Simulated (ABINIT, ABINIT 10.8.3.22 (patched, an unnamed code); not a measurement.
**Be2C (Fm-3m): bands and cutoff in G0W0 with ABINIT**

What does each rung of G0W0 on Be2C (Fm-3m) cost, and what does it buy?

Main program and level: ABINIT 10.8.3.22 (patched build); PBE and many-body steps on it, plane waves.

This is a report of a sequence of runs, with most program output left out.

The database entry behind the starting cell differs from later determinations by our own check (0.1 to 0.3 % short, probably kX units), so it need not match the best structure at ambient conditions.

## (1) The structure

Symmetry: Fm-3m, No. 225, cubic system. The conventional cell has a = 4.330 Å, b = 4.330 Å, c = 4.330 Å, α = 90.00°, β = 90.00°, γ = 90.00°. Nearest to Be lie 4 C at 1.87 Å. Nearest to C lie 8 Be at 1.87 Å. Farther neighbours are not listed.

The cell and positions come from the Crystallography Open Database and are kept as given unless a step says otherwise.

## (2) Empty states on the mesh, 4×4×4 mesh, 72 bands

This step: ABINIT 10.8.3.22 (patched build); DFT, PBE, plane waves, norm-conserving pseudopotentials.

The sums over transitions need many empty states on a uniform mesh; this step solves for them.

Contents of run.abi:

```
acell 3*1.0 Angstrom
rprim 
  -0.000000000000 2.165000000000 2.165000000000
  2.165000000000 0.000000000000 2.165000000000
  2.165000000000 2.165000000000 -0.000000000000
ntypat 2
znucl 4 6
natom 3
typat 1 1 2
xred 
  0.250000000000 0.250000000000 0.250000000000
  0.750000000000 0.750000000000 0.750000000000
  0.000000000000 0.000000000000 0.000000000000
pp_dirpath "pseudos"
pseudos "Be.upf, C.upf"
ecut 38
ngkpt 4 4 4
nshiftk 1
shiftk 0 0 0
kptopt 1
chksymbreak 0
iscf -2
irdden 1
istwfk *1
nband 72
nbdbuf 6
tolwfr 1e-09
nstep 60
prtvol 0
indata_prefix "in"
outdata_prefix "out"
tmpdata_prefix "tmp"
```

Launch:

```sh
> abinit run.abi > log
```

Run time: 17 s. Hardware: 1 MPI rank of Arm Neoverse V1, shared host; peak memory 0.07 GiB.

This step gave:

- gap: 1.174 eV
- k of the valence top: 0, 0, 0
- k of the conduction bottom: 0.5, 0.5, 0
- least direct gap: 4.172 eV
- k points computed: 8
- lowest point of the top converged band, above the valence top: 102.4375 eV

On this mesh the gap is 1.174 eV.

The density comes from a self-consistent run that is not shown.

## (3) Screening, 4×4×4 mesh, 14 bands, screening to 76.2 eV

The RPA dielectric matrix is built and inverted for each q.

This step: RPA screening on PBE, plane waves, norm-conserving pseudopotentials.

run.abi: that of step 2 with these lines changed.

```diff
@@ -21,10 +21,11 @@
 chksymbreak 0
-iscf -2
-irdden 1
 istwfk *1
-nband 72
-nbdbuf 6
-tolwfr 1e-09
-nstep 60
-prtvol 0
+occopt 1
+irdwfk 1
+optdriver 3
+nband 14
+ecuteps 2.8
+inclvkb 2
+awtr 1
+symchi 1
 indata_prefix "in"
```

Launch:

```sh
> abinit run.abi > log
```

Elapsed: 3 s, on 1 MPI rank; peak memory 0.1 GiB.

Numbers from this step:

| Property | Result |
| --- | --- |
| ε∞ with local fields, on this mesh, along the program's q direction | 8.350 |
| the same without local fields | 8.958 |
| plasma frequency | 28.55 eV |
| plane waves in the screening matrix | 27 |

Local fields lower ε∞ by 7 %. On a Γ-centred mesh this coarse the value itself is usually too large, while a short band sum pulls it down.

## (4) 14 bands, 76.2 eV

The self-energy is evaluated for the states that the input lists, and the levels follow from it, in one-shot runs by the linearised quasiparticle equation.

This step: G0W0 on PBE, plane waves, norm-conserving pseudopotentials.

run.abi: that of step 3 with these lines changed.

```diff
@@ -24,8 +24,17 @@
 irdwfk 1
-optdriver 3
+optdriver 4
 nband 14
+gwcalctyp 0
+ecutsigx 38
+symsigma 1
+nkptgw 2
+kptgw 
+  0.0000000000 0.0000000000 0.0000000000
+  0.5000000000 0.5000000000 0.0000000000
+bdgw 
+  4 9
+  5 8
 ecuteps 2.8
-inclvkb 2
-awtr 1
-symchi 1
+irdscr 1
+ppmodel 1
 indata_prefix "in"
```

Launch:

```sh
> abinit run.abi > log
```

Elapsed: 2.2 s, on 1 MPI rank; peak memory 0.12 GiB.

Numbers from this step:

- G0W0 gap on the points computed: 1.564 eV
- starting gap on the mesh: 1.174 eV
- k of the valence top: 0, 0, 0
- k of the conduction bottom: 0.5, 0.5, 0
- Z at the valence top: 0.816
- Z at the conduction bottom: 0.836
- least direct G0W0 gap on the computed points: 5.211 eV

The gap on the mesh goes from 1.17 eV to 1.56 eV, a correction of +0.39 eV.

## (5) Screening, 4×4×4 mesh, 30 bands, screening to 141.5 eV

This step: RPA screening on PBE, plane waves, norm-conserving pseudopotentials.

run.abi: that of step 4 with these lines changed.

```diff
@@ -24,17 +24,8 @@
 irdwfk 1
-optdriver 4
-nband 14
-gwcalctyp 0
-ecutsigx 38
-symsigma 1
-nkptgw 2
-kptgw 
-  0.0000000000 0.0000000000 0.0000000000
-  0.5000000000 0.5000000000 0.0000000000
-bdgw 
-  4 9
-  5 8
-ecuteps 2.8
-irdscr 1
-ppmodel 1
+optdriver 3
+nband 30
+ecuteps 5.2
+inclvkb 2
+awtr 1
+symchi 1
 indata_prefix "in"
```

Launch:

```sh
> abinit run.abi > log
```

The job ended after 6 s (1 MPI rank; peak memory 0.12 GiB).

Numbers from this step:

```
ε∞ with local fields, on this mesh, along the program's q direction : 8.259
the same without local fields                                       : 9.016
plasma frequency                                                    : 28.55 eV
plane waves in the screening matrix                                 : 65
```

## (6) 30 bands, 141.5 eV

This step: G0W0 on PBE, plane waves, norm-conserving pseudopotentials.

run.abi: that of step 5 with these lines changed.

```diff
@@ -24,8 +24,17 @@
 irdwfk 1
-optdriver 3
+optdriver 4
 nband 30
+gwcalctyp 0
+ecutsigx 38
+symsigma 1
+nkptgw 2
+kptgw 
+  0.0000000000 0.0000000000 0.0000000000
+  0.5000000000 0.5000000000 0.0000000000
+bdgw 
+  4 9
+  5 8
 ecuteps 5.2
-inclvkb 2
-awtr 1
-symchi 1
+irdscr 1
+ppmodel 1
 indata_prefix "in"
```

Launch:

```sh
> abinit run.abi > log
```

The job ended after 3 s (1 MPI rank; peak memory 0.13 GiB).

This step gave:

```yaml
g0w0_gap_on_the_points_computed: 1.644 eV
starting_gap_on_the_mesh: 1.174 eV
k_of_the_valence_top: 0, 0, 0
k_of_the_conduction_bottom: 0.5, 0.5, 0
z_at_the_valence_top: 0.806
z_at_the_conduction_bottom: 0.828
least_direct_g0w0_gap_on_the_computed_points: 5.107 eV
```

Against G0W0 in ABINIT (4×4×4 mesh, 14 bands, screening to 76.2 eV, Godby-Needs plasmon pole), the gap moves by +0.080 eV.

## (7) Screening, 4×4×4 mesh, 66 bands, screening to 217.7 eV

This step: RPA screening on PBE, plane waves, norm-conserving pseudopotentials.

run.abi: that of step 6 with these lines changed.

```diff
@@ -24,17 +24,8 @@
 irdwfk 1
-optdriver 4
-nband 30
-gwcalctyp 0
-ecutsigx 38
-symsigma 1
-nkptgw 2
-kptgw 
-  0.0000000000 0.0000000000 0.0000000000
-  0.5000000000 0.5000000000 0.0000000000
-bdgw 
-  4 9
-  5 8
-ecuteps 5.2
-irdscr 1
-ppmodel 1
+optdriver 3
+nband 66
+ecuteps 8
+inclvkb 2
+awtr 1
+symchi 1
 indata_prefix "in"
```

Launch:

```sh
> abinit run.abi > log
```

The job ended after 17 s (1 MPI rank; peak memory 0.18 GiB).

This step gave:

```yaml
eps_infinity_with_local_fields_on_this_mesh_along_the_program_s_q_direction: 8.267
the_same_without_local_fields: 9.024
plasma_frequency: 28.55 eV
plane_waves_in_the_screening_matrix: 169
```

## (8) 66 bands, 217.7 eV

This step: G0W0 on PBE, plane waves, norm-conserving pseudopotentials.

run.abi: that of step 7 with these lines changed.

```diff
@@ -24,8 +24,17 @@
 irdwfk 1
-optdriver 3
+optdriver 4
 nband 66
+gwcalctyp 0
+ecutsigx 38
+symsigma 1
+nkptgw 2
+kptgw 
+  0.0000000000 0.0000000000 0.0000000000
+  0.5000000000 0.5000000000 0.0000000000
+bdgw 
+  4 9
+  5 8
 ecuteps 8
-inclvkb 2
-awtr 1
-symchi 1
+irdscr 1
+ppmodel 1
 indata_prefix "in"
```

Launch:

```sh
> abinit run.abi > log
```

It took 11 s on 1 MPI rank; peak memory 0.2 GiB.

This step gave:

```
G0W0 gap on the points computed              : 1.774 eV
starting gap on the mesh                     : 1.174 eV
k of the valence top                         : 0, 0, 0
k of the conduction bottom                   : 0.5, 0.5, 0
least direct G0W0 gap on the computed points : 5.186 eV
```

Against G0W0 in ABINIT (4×4×4 mesh, 30 bands, screening to 141.5 eV, Godby-Needs plasmon pole), the gap moves by +0.130 eV.

## (9) Side by side

Times are wall times on 1 MPI rank of Arm Neoverse V1, shared host, good to a factor of about two. A run's time includes the screening step that it read.

```
               run   mesh  bands  screening cutoff (eV)  DFT gap (eV)  gap on the mesh (eV)  direct (eV)  ε∞ used   time
 14 bands, 76.2 eV  4×4×4     14                   76.2         1.174                 1.564        5.211     8.35  5.2 s
30 bands, 141.5 eV  4×4×4     30                  141.5         1.174                 1.644        5.107     8.26    9 s
66 bands, 217.7 eV  4×4×4     66                  217.7         1.174                 1.774        5.186     8.27   28 s
```

## (10) Results

```json
{"14 bands, 76.2 eV": "1.564 eV", "30 bands, 141.5 eV": "1.644 eV", "66 bands, 217.7 eV": "1.774 eV", "known limits": "not at the basis limit; coarse k mesh"}
```

What this shows: From the first rung to the last the gap moves by +0.21 eV for 5.5 times the time. The steps are not yet shrinking, so no limit is drawn. In the G0W0 runs levels were corrected at 2 k points alone, so a gap called «on the mesh» is the least over those, and an edge elsewhere would be missed. The 4×4×4 mesh is coarse for this cell, which bears on the long-range parts of exchange and screening.

[Paths, hosts, dates, memory and timing lines, banners, echoed tables and standing remarks are left out of the program output.]

[Logs are printed without paths, hosts, clocks, repeated set-up lines and the standing remarks that a program may print on its own settings, such as how far it seeks lower states.]

[Runs of the session that timed out or met a known fault of the program may be left out.]

[Hosts, paths, dates, database ids (printed as entryN), source tags and the programs' standing remarks are cut or masked in the printed files.]

[G0W0 gaps are taken among the corrected bands and points alone; a level outside them can change the order at an edge.]

[Where the unnamed code stands beside ABINIT at settings called matched, ABINIT's density can come from a denser mesh and the files from another edition; pairs whose starting gaps differed by over 0.03 eV were left out, so agreement reads better than it is.]
